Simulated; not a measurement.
# Bands by layer and vacuum level of bilayer ZrS3, part 2 of 2

Aim: the bands that angle-resolved photoemission would see on bilayer ZrS3, and the vacuum level.

DFT, PBEsol, plane-wave PAW, default files, scalar-relativistic (the session's first sound run).

So far, gap on the k-mesh (eV): step 3 (relaxing the atoms) 1.15.

## 4. Bands by layer (continued)

The intensity has structure finer than the step of the table below, so its rows give means over 1 eV, whole bins alone (the curve runs from -28.5 to 1.46 eV). Peaks (eV: height): S K-beta -3.6: 99.9, -1.0: 97.3; S K-beta, E along x -14.5: 18.0, -3.8: 94.0; S K-beta, E along y -3.6: 113, -1.4: 120; S K-beta, E along z -0.8: 138; S L2,3 -14.5: 99.6, -11.5: 91.6, -10.2: 96.4, -3.7: 12.2.

Shapes are the site's partial DOS without matrix elements, which overweights lines from ligand s bands. Intensity against emission energy less the core level's binding energy, zero at the valence-band maximum; means over each step; values in % of the unpolarised maximum:

| emission energy less the core level's binding energy (eV) | S K-beta | S K-beta, E along x | S K-beta, E along y | S K-beta, E along z | S L2,3 | Zr L-beta2 |
| --- | --- | --- | --- | --- | --- | --- |
| -28 | 0.345 | 0.292 | 0.380 | 0.362 | 0.0427 | 0.454 |
| -27 | 1.77 | 1.45 | 2.05 | 1.82 | 1.30 | 0.680 |
| -26 | 1.62 | 1.44 | 1.91 | 1.50 | 0.927 | 0.700 |
| -25 | 0.336 | 0.319 | 0.374 | 0.314 | 0.0343 | 0.562 |
| -24 | 0.190 | 0.189 | 0.198 | 0.183 | 0.0251 | 0.554 |
| -23 | 0.171 | 0.179 | 0.170 | 0.164 | 0.0279 | 0.603 |
| -22 | 0.176 | 0.192 | 0.170 | 0.166 | 0.0335 | 0.682 |
| -21 | 0.192 | 0.220 | 0.179 | 0.177 | 0.0420 | 0.792 |
| -20 | 0.217 | 0.263 | 0.195 | 0.194 | 0.0552 | 0.944 |
| -19 | 0.255 | 0.333 | 0.217 | 0.216 | 0.0772 | 1.17 |
| -18 | 0.317 | 0.459 | 0.245 | 0.246 | 0.119 | 1.52 |
| -17 | 0.441 | 0.753 | 0.284 | 0.287 | 0.220 | 2.21 |
| -16 | 0.939 | 2.10 | 0.349 | 0.365 | 1.43 | 3.99 |
| -15 | 4.29 | 11.7 | 0.557 | 0.657 | 51.1 | 8.52 |
| -14 | 4.30 | 11.6 | 0.625 | 0.711 | 47.2 | 10.2 |
| -13 | 1.43 | 2.83 | 0.684 | 0.778 | 6.21 | 10.1 |
| -12 | 2.15 | 3.79 | 1.27 | 1.40 | 63.3 | 18.0 |
| -11 | 3.90 | 8.72 | 1.40 | 1.58 | 73.4 | 22.6 |
| -10 | 4.69 | 10.9 | 1.44 | 1.72 | 73.0 | 18.1 |
| -9 | 2.27 | 3.59 | 1.61 | 1.62 | 6.01 | 10.8 |
| -8 | 2.52 | 2.92 | 2.36 | 2.29 | 0.351 | 8.83 |
| -7 | 4.65 | 5.52 | 4.27 | 4.18 | 0.204 | 11.8 |
| -6 | 17.1 | 24.1 | 13.3 | 13.8 | 1.19 | 22.7 |
| -5 | 56.7 | 69.8 | 53.3 | 47.1 | 6.73 | 48.0 |
| -4 | 91.5 | 90.3 | 99.0 | 85.2 | 11.0 | 82.1 |
| -3 | 87.9 | 69.4 | 96.7 | 97.6 | 7.12 | 97.7 |
| -2 | 86.9 | 57.2 | 108 | 95.7 | 2.61 | 99.5 |
| -1 | 93.8 | 43.6 | 111 | 127 | 2.36 | 93.3 |
| 0 | 47.7 | 17.7 | 52.8 | 72.5 | 0.917 | 57.0 |

Sums over each group's atoms; left-over states aren't shared out by site. Site centres, by row:

| group | element | shell | occupied states | centre of occupied part (eV) | centre up to the window's top (eV) |
| --- | --- | --- | --- | --- | --- |
| layer 1 | S | 3s | 3.575 | -11.42 | -10.97 |
| layer 1 | S | 3p | 8.501 | -3.376 | -2.291 |
| layer 2 | Zr | 5s | 0.541 | -8.811 | -7.536 |
| layer 2 | Zr | 4p | 5.858 | -26.52 | -26.52 |
| layer 2 | Zr | 4d | 2.857 | -3.783 | 0.1603 |
| layer 3 | S | 3s | 1.697 | -11.34 | -10.3 |
| layer 3 | S | 3p | 4.611 | -2.631 | -2.324 |
| middle | S | 3s | 7.147 | -11.44 | -10.98 |
| middle | S | 3p | 17 | -3.474 | -2.387 |
| other layers | S | 3s | 8.668 | -11.38 | -10.58 |
| other layers | S | 3p | 22.34 | -2.92 | -2.316 |
| other layers | Zr | 5s | 1.629 | -8.832 | -7.497 |
| other layers | Zr | 4p | 17.57 | -26.52 | -26.52 |
| other layers | Zr | 4d | 8.583 | -3.795 | 0.1408 |

Window up to 4.0 eV. Shell moments, by row:

| element | shell | occupied states an atom | centre of occupied part (eV) | rms width of occupied part (eV) | centre up to the window's top (eV) | rms width up to the window's top (eV) |
| --- | --- | --- | --- | --- | --- | --- |
| S | 3s | 1.757 | -11.4 | 3.215 | -10.76 | 4.334 |
| S | 3p | 4.37 | -3.148 | 3.158 | -2.337 | 3.598 |
| Zr | 5s | 0.5426 | -8.827 | 5.226 | -7.506 | 6.161 |
| Zr | 4p | 5.857 | -26.52 | 0.139 | -26.52 | 0.139 |
| Zr | 5p* | 0.3453 | -4.515 | 4.154 | -0.4999 | 4.749 |
| Zr | 4d | 2.86 | -3.792 | 3.699 | 0.1457 | 4.195 |

Shapes are the site's partial DOS without matrix elements, which overweights lines from ligand s bands. Emission peaks, by row:

| line | energy (eV) | height (%) |
| --- | --- | --- |
| S K-beta | -14.51 | 6.529 |
| S K-beta | -10.36 | 5.642 |
| S K-beta | -3.663 | 100 |
| S K-beta | -1.013 | 97.32 |
| S K-beta, E along x | -14.51 | 18.08 |
| S K-beta, E along x | -10.36 | 13.65 |
| S K-beta, E along x | -3.863 | 94.14 |
| S K-beta, E along x | -2.013 | 58.3 |
| S K-beta, E along y | -3.613 | 113.2 |
| S K-beta, E along y | -1.463 | 120.1 |
| S K-beta, E along z | -2.713 | 98.3 |
| S K-beta, E along z | -0.8133 | 138.2 |
| S L2,3 | -14.51 | 100 |
| S L2,3 | -11.56 | 91.97 |
| S L2,3 | -10.26 | 96.69 |
| S L2,3 | -3.763 | 12.22 |
| Zr L-beta2 | -14.36 | 10.9 |
| Zr L-beta2 | -11.16 | 23.11 |
| Zr L-beta2 | -1.713 | 100 |

Recipe: projected DOS times atomic cross section and asymmetry factor (linear light, 30° from the polarisation), occupied states only, Fermi edge at 20 K, a Lorentzian width of 0.1 eV growing by 0 eV per eV of binding energy, and a resolution of 0.1 eV. Each atom is damped by exp[−depth/(λ cos θ)], θ = 45° from the normal, λ from the universal curve. Curves are cut 10 eV under the photon energy, above any shell that the free atom's threshold puts out of reach, or at the lower edge of the window: 9.4 eV at 21.2 eV, 28.6 eV at 150 eV, 28.6 eV at 1486.7 eV and 28.6 eV at 8047.8 eV. A star in tables and legends marks shells that hold the states left over by the projection (0.7 % of the filled ones), a stand-in for orbitals that the files don't project on. Matrix elements of the solid and inelastic losses aren't modelled, nor non-dipole terms, which matter above 3 keV.

How the area divides among the shells (%):

| shell | 21.2 eV | 150 eV | 1486.7 eV | 8047.8 eV |
| --- | --- | --- | --- | --- |
| S 3s | 0.0 | 24.6 | 24.1 | 31.7 |
| S 3p | 62.6 | 57.3 | 11.7 | 2.5 |
| Zr 5s | 0.0 | 0.3 | 0.6 | 1.7 |
| Zr 4p | 0.0 | 12.8 | 57.7 | 62.9 |
| Zr 4d | 37.2 | 4.9 | 5.8 | 1.1 |

Cross sections used, in Mb an electron:

| shell | 21.2 eV | 150 eV | 1486.7 eV | 8047.8 eV |
| --- | --- | --- | --- | --- |
| S 3s | - | 0.067 | 9.8e-4 | 1.5e-5 |
| S 3p | 1.1 | 0.071 | 2.5e-4 | 8.4e-7 |
| Zr 5s | 0.033 | 0.0092 | 2.2e-4 | 7.7e-6 |
| Zr 4p | - | 0.056 | 0.0024 | 3.5e-5 |
| Zr 4d | 5.5 | 0.047 | 5.6e-4 | 1.5e-6 |

Regions along c: top from 19.2 to 26.1 Å, middle from 12.2 to 17.9 Å.

States with weight above 0.08 nearest the zero at Y of the zone, within the window kept, -5.8 to 4.3 eV (levels that the program groups as degenerate share a row):

| E (eV) | weight, total | weight, top | weight, middle |
| --- | --- | --- | --- |
| -2.85 | 2.00 | 0.49 | 0.42 |
| -2.83 | 2.00 | 0.46 | 0.26 |
| -2.80 | 2.00 | 0.53 | 0.40 |
| -2.75 | 2.00 | 0.49 | 0.61 |
| -1.87 | 2.00 | 0.09 | 1.61 |
| -1.81 | 2.00 | 0.95 | 0.08 |
| -1.60 | 2.00 | 0.49 | 0.23 |
| -1.51 | 2.00 | 0.47 | 0.42 |
| -0.79 | 2.00 | 0.23 | 1.37 |
| -0.72 | 2.00 | 0.79 | 0.06 |

States with weight above 0.08 nearest the zero at S of the zone, within the window kept, -5.8 to 4.3 eV (levels that the program groups as degenerate share a row):

| E (eV) | weight, total | weight, top | weight, middle |
| --- | --- | --- | --- |
| -2.90 | 2.00 | 0.45 | 1.06 |
| -2.72 | 2.00 | 0.42 | 0.98 |
| -2.02 | 2.00 | 0.47 | 0.28 |
| -1.97 | 2.00 | 0.53 | 0.22 |
| -1.40 | 2.00 | 0.44 | 0.61 |
| -1.33 | 2.00 | 0.54 | 0.45 |
| -0.92 | 2.00 | 0.63 | 0.50 |
| -0.81 | 2.00 | 0.38 | 0.92 |
| 1.76 | 2.00 | 0.06 | 1.78 |
| 1.80 | 2.00 | 0.94 | 0.08 |

The largest force component on a free atom is 0.078 eV/Å. The relaxation held a dispersion term that this run leaves out, so the two needn't agree; the term doesn't enter the levels.

## 5. With spin–orbit coupling

This step: DFT, PBEsol, plane-wave PAW, default files, with spin-orbit coupling.

Spin–orbit coupling splits and shifts levels of heavy atoms, so the bands are solved again with spinors.

Contents of input.yaml:

```yaml
crystal:
  lattice:
    - [5.178484273, 0.0, 0.0]
    - [0.0, 3.65162466, 0.0]
    - [0.0, 0.0, 30.0328272852]
  atoms:
    - { symbol: S, position: [0.714915741, 0.25, 0.7361459329] }
    - { symbol: S, position: [0.1163132959, 0.25, 0.7362029797] }
    - { symbol: Zr, position: [0.9158205799, 0.75, 0.6852219688] }
    - { symbol: S, position: [0.4162930273, 0.75, 0.6576019763] }
    - { symbol: S, position: [0.9158426308, 0.25, 0.6240481147] }
    - { symbol: Zr, position: [0.4165423084, 0.25, 0.5964676481] }
    - { symbol: S, position: [0.2110741896, 0.75, 0.5468435072] }
    - { symbol: S, position: [0.6116240916, 0.75, 0.5447278469] }
    - { symbol: S, position: [0.9294703306, 0.25, 0.4552721531] }
    - { symbol: S, position: [0.3300202325, 0.25, 0.4531564928] }
    - { symbol: Zr, position: [0.1245521137, 0.75, 0.4035323519] }
    - { symbol: S, position: [0.6252517913, 0.75, 0.3759518853] }
    - { symbol: S, position: [0.1248013948, 0.25, 0.3423980237] }
    - { symbol: Zr, position: [0.6252738423, 0.25, 0.3147780312] }
    - { symbol: S, position: [0.4247811263, 0.75, 0.2637970203] }
    - { symbol: S, position: [0.8261786811, 0.75, 0.2638540671] }
kpoints:
  mp_grid: { grid: [6, 8, 1] }
  band_path:
    path:
      - [0.5, 0.0, 0.0]
      - [0.0, 0.0, 0.0]
      - [0.0, 0.5, 0.0]
      - [0.5, 0.5, 0.0]
      - [0.5, 0.0, 0.0]
    npoints: 15
scf:
  occupations: { method: fermi_dirac, width: 0.02 }
  n_extra_bands: 36
hamiltonian:
  xc: pbesol
  pseudopotentials: { kind: paw_fr }
output:
  forces: true
  write_potential: true
  volumetric_format: []
  fatbands: true
magnetization:
  noncollinear: true
  spin_orbit: true
```

Run with:

```
$ dft run input.yaml --threads 4 --pin off --max-ram 14336MiB --backend cpu --events-out ev --progress --plain --runs-dir out
```

The job ended after 19 min (4 threads of Arm Neoverse V2, shared host; peak memory 7.5 GiB).

This step gave:

| Item | Value |
| --- | --- |
| free energy | -27157.1821 eV |
| Fermi energy | 2.402 eV |
| gap on the k-mesh | 1.150 eV |
| gap on the path | 1.149 eV |
| least direct gap on the path | 1.150 eV |
| valence top on path | 0.0015 eV |
| ionisation potential, upper face | 6.028 eV |
| upper vacuum level less the lowest empty level (Kohn–Sham affinity) | 4.878 eV |
| ionisation potential, lower face | 6.028 eV |

The electronic bands at the labelled points (eV, zero at the valence-band maximum; v1 is the highest filled band, c1 the lowest empty one):

| point | v4 | v3 | v2 | v1 | c1 | c2 | c3 | c4 |
| --- | --- | --- | --- | --- | --- | --- | --- | --- |
| X | -0.18 | -0.18 | -0.01 | -0.01 | 1.33 | 1.33 | 1.55 | 1.55 |
| 0.47 of the way | -0.07 | -0.07 | -0.02 | -0.02 | 1.40 | 1.40 | 1.45 | 1.45 |
| Γ | -0.04 | -0.04 | 0.00 | 0.00 | 1.15 | 1.15 | 1.18 | 1.18 |
| 0.53 of the way | -0.57 | -0.57 | -0.56 | -0.56 | 2.42 | 2.42 | 2.42 | 2.42 |
| Y | -0.72 | -0.72 | -0.72 | -0.72 | 3.34 | 3.34 | 3.34 | 3.34 |
| 0.53 of the way | -0.78 | -0.78 | -0.78 | -0.78 | 2.74 | 2.74 | 2.77 | 2.77 |
| S | -0.81 | -0.81 | -0.81 | -0.81 | 1.75 | 1.75 | 1.75 | 1.75 |
| 0.53 of the way | -0.58 | -0.58 | -0.46 | -0.46 | 1.47 | 1.47 | 1.69 | 1.69 |
| X | -0.18 | -0.18 | -0.01 | -0.01 | 1.33 | 1.33 | 1.55 | 1.55 |

Side by side:

| quantity | this run | base run | difference |
| --- | --- | --- | --- |
| ionisation potential, upper face (eV) | 6.0281 | 6.0337 | -0.00560 |
| upper vacuum level less the lowest empty level (Kohn–Sham affinity) (eV) | 4.8782 | 4.8793 | -0.00110 |
| gap on the k-mesh (eV) | 1.1499 | 1.1543 | -0.00439 |

On this path the gap is nearly direct (within 0.01 eV), 1.15 eV, with the valence top between X and Γ and the conduction bottom at Γ.

## 6. Density and potential on the grid

This step: DFT, PBEsol, plane-wave PAW, default files, scalar-relativistic.

The density, the localisation function and the potential are written on the grid, to look at the bonding.

input.yaml, as its differences from that of step 5:

```diff
@@ -24,23 +24,13 @@
   mp_grid: { grid: [6, 8, 1] }
-  band_path:
-    path:
-      - [0.5, 0.0, 0.0]
-      - [0.0, 0.0, 0.0]
-      - [0.0, 0.5, 0.0]
-      - [0.5, 0.5, 0.0]
-      - [0.5, 0.0, 0.0]
-    npoints: 15
 scf:
   occupations: { method: fermi_dirac, width: 0.02 }
-  n_extra_bands: 36
+  n_extra_bands: 13
 hamiltonian:
   xc: pbesol
-  pseudopotentials: { kind: paw_fr }
+  pseudopotentials: { kind: paw }
 output:
   forces: true
+  write_density: true
   write_potential: true
-  volumetric_format: []
-  fatbands: true
-magnetization:
-  noncollinear: true
-  spin_orbit: true
+  elf: true
+  volumetric_format: npy
```

Run time: 17 s. Hardware: 4 threads; peak memory 1.7 GiB.

Numbers from this step:

| Quantity | Value |
| --- | --- |
| free energy | -27153.7681 eV |
| Fermi energy | 2.397 eV |
| gap on the k-mesh | 1.154 eV |
| ionisation potential, upper face | 6.034 eV |
| upper vacuum level less the lowest empty level (Kohn–Sham affinity) | 4.879 eV |
| ionisation potential, lower face | 6.034 eV |

Electrostatic potential energy in the ca plane at fractional y = 0.250, with atoms of S and Zr within 0.2 Å of it. With pseudopotentials it is smooth inside the atoms' cores, unlike the true potential.

Ten even steps from '0' (-37 eV) to '9' (8 eV), each cell a mean:
```
99999999999999999999999988778999982020389999
99999999999999999999998877889999983010589999
99999999999999999999987544689999997324799999
99999999999999999999975100268999998778999999
99999999999999999999872000058999999999999999
99999999999999999999872000058999999999999999
99999999999999999999985100268999998778999999
99999999999999999999987645689999985113799999
99999999999999999999998888889999972010599999
99999999999999999999999987668999972010589999
99999999999999999999999984114799984102799999
99999999999999999999999971111689987556899999
99999999999999999999999961111689987545899999
99999999999999999999999984114799985001589999
```
Columns run along c (16.0 Å, from fractional 0.02 to 0.56 of the cell; values clipped at the 3rd and 97th percentile), rows up along a (5.2 Å). Atoms in or near the plane, at fractional coordinates: S at (0.46, 0.93), S at (0.45, 0.33), S at (0.34, 0.12), Zr at (0.31, 0.63).

Valence density in the ca plane at fractional y = 0.250, with atoms of S and Zr within 0.2 Å of it. It is the smooth field of the valence electrons, not physical close to the nuclei.

Ten even steps from '0' (0.0 e/Å³) to '9' (3.8 e/Å³), each cell a mean:
```
01111000002201210000000012112100001221000000
00000000001212210000000012122100001221000000
22100000000122100000000012221000012222100000
78410000000000000000000001110000012112100000
99820000000000000000000000000000012222100000
99820000000000000000000122000000001222000000
77410000000011000000002686200000000000000000
12100000001222100000004999500000000000000000
00000000002212210000004999400000000000000000
01111000012212210000002575200000000110000000
01222100001222100000000121000000001222100000
12212210001122100000000000000000012112100000
12212210001122100000000001111000012112100000
01222100001222200000000012222100012222100000
```
Columns run along c (16.0 Å, from fractional 0.31 to 0.84 of the cell), rows up along a (5.2 Å). Atoms in or near the plane, at fractional coordinates: S at (0.74, 0.71), S at (0.74, 0.12), S at (0.62, 0.92), Zr at (0.60, 0.42), S at (0.46, 0.93), S at (0.45, 0.33), S at (0.34, 0.12), Zr at (0.31, 0.63).

ELF in the ca plane at fractional y = 0.250, with atoms of S and Zr within 0.2 Å of it. It is the smooth field of the valence electrons, not physical close to the nuclei.

Ten even steps from '0' (0.00) to '9' (0.94), each cell a mean:
```
00000000000000000000000258987521488305995000
00000000000000000000010013453100488537995000
00000000000000000000111344211000168779972000
00000000000000000000004778610000024677630000
00000000000000000000006735830100000122100000
00000000000000000000006735830100001222100001
00000000000000000000003788610000025788730000
00000000000000000000111244210000278789971000
00000000000000000000010013553101488328982000
00000000000000000000000268987521588216972000
00000000000000000000001489868742367547751000
00000000000000000000001688317862135777520000
00000000000000000000001688217862135677630000
00000000000000000000001489878752367536862000
```
Columns run along c (16.0 Å, from fractional 0.02 to 0.56 of the cell), rows up along a (5.2 Å). Atoms in or near the plane, at fractional coordinates: S at (0.46, 0.93), S at (0.45, 0.33), S at (0.34, 0.12), Zr at (0.31, 0.63).

## 7. Results

```
ionisation potential          : 6.03 eV
electron affinity (Kohn–Sham) : 4.88 eV
```

**Reading.** The valence top of bilayer ZrS3 lies 6.03 eV below the vacuum and the lowest empty level 4.88 eV without spin–orbit coupling (6.03 and 4.88 eV with it). The scalar-relativistic gap is 0.10 eV wider than in the crystal as given, the usual direction, since the bands that disperse along the stacking narrow in few sheets; relaxation of the sheet may add to it. At 21.2 eV the valence spectrum has its highest listed peaks within 8.95 eV at 0.8 eV (S 3p), 1.4 eV (S 3p), 1.8 eV (S 3p), 2.8 eV (S 3p) and 3.7 eV (S 3p). At 1486.7 eV the valence spectrum has its highest listed peaks within 13 eV at 0.8 eV (S 3p), 3.7 eV (S 3p), 10.1 eV (S 3s), 10.5 eV (S 3s) and 11.5 eV (S 3s), and the deeper Zr 4p line at 26.5 eV is higher still (without the spin–orbit splitting that a measurement shows). The shell named is the one with most of the intensity, cross sections included, not always the one with most states there. With spin-orbit coupling on, the ionisation potential stays within 0.02 eV. The structure comes from a computed Materials Project entry, not from a measurement. The in-plane lattice is the parent's, not this functional's own, and band edges are sensitive to such strain. The affinity uses the Kohn–Sham gap, which is too small, so the true affinity is lower and the true ionisation potential usually higher.

[Logs are printed without paths, hosts, clocks, repeated set-up lines and the standing remarks that a program may print on its own settings, such as how far it seeks lower states.]

[Hosts, paths, dates, database ids (printed as entryN), source tags and the programs' standing remarks are cut or masked in the printed files.]

[Maps of the electrostatic potential energy from the program leave out the sawtooth potential of an applied field or a dipole correction, so their vacuum need not be flat; work functions include it.]
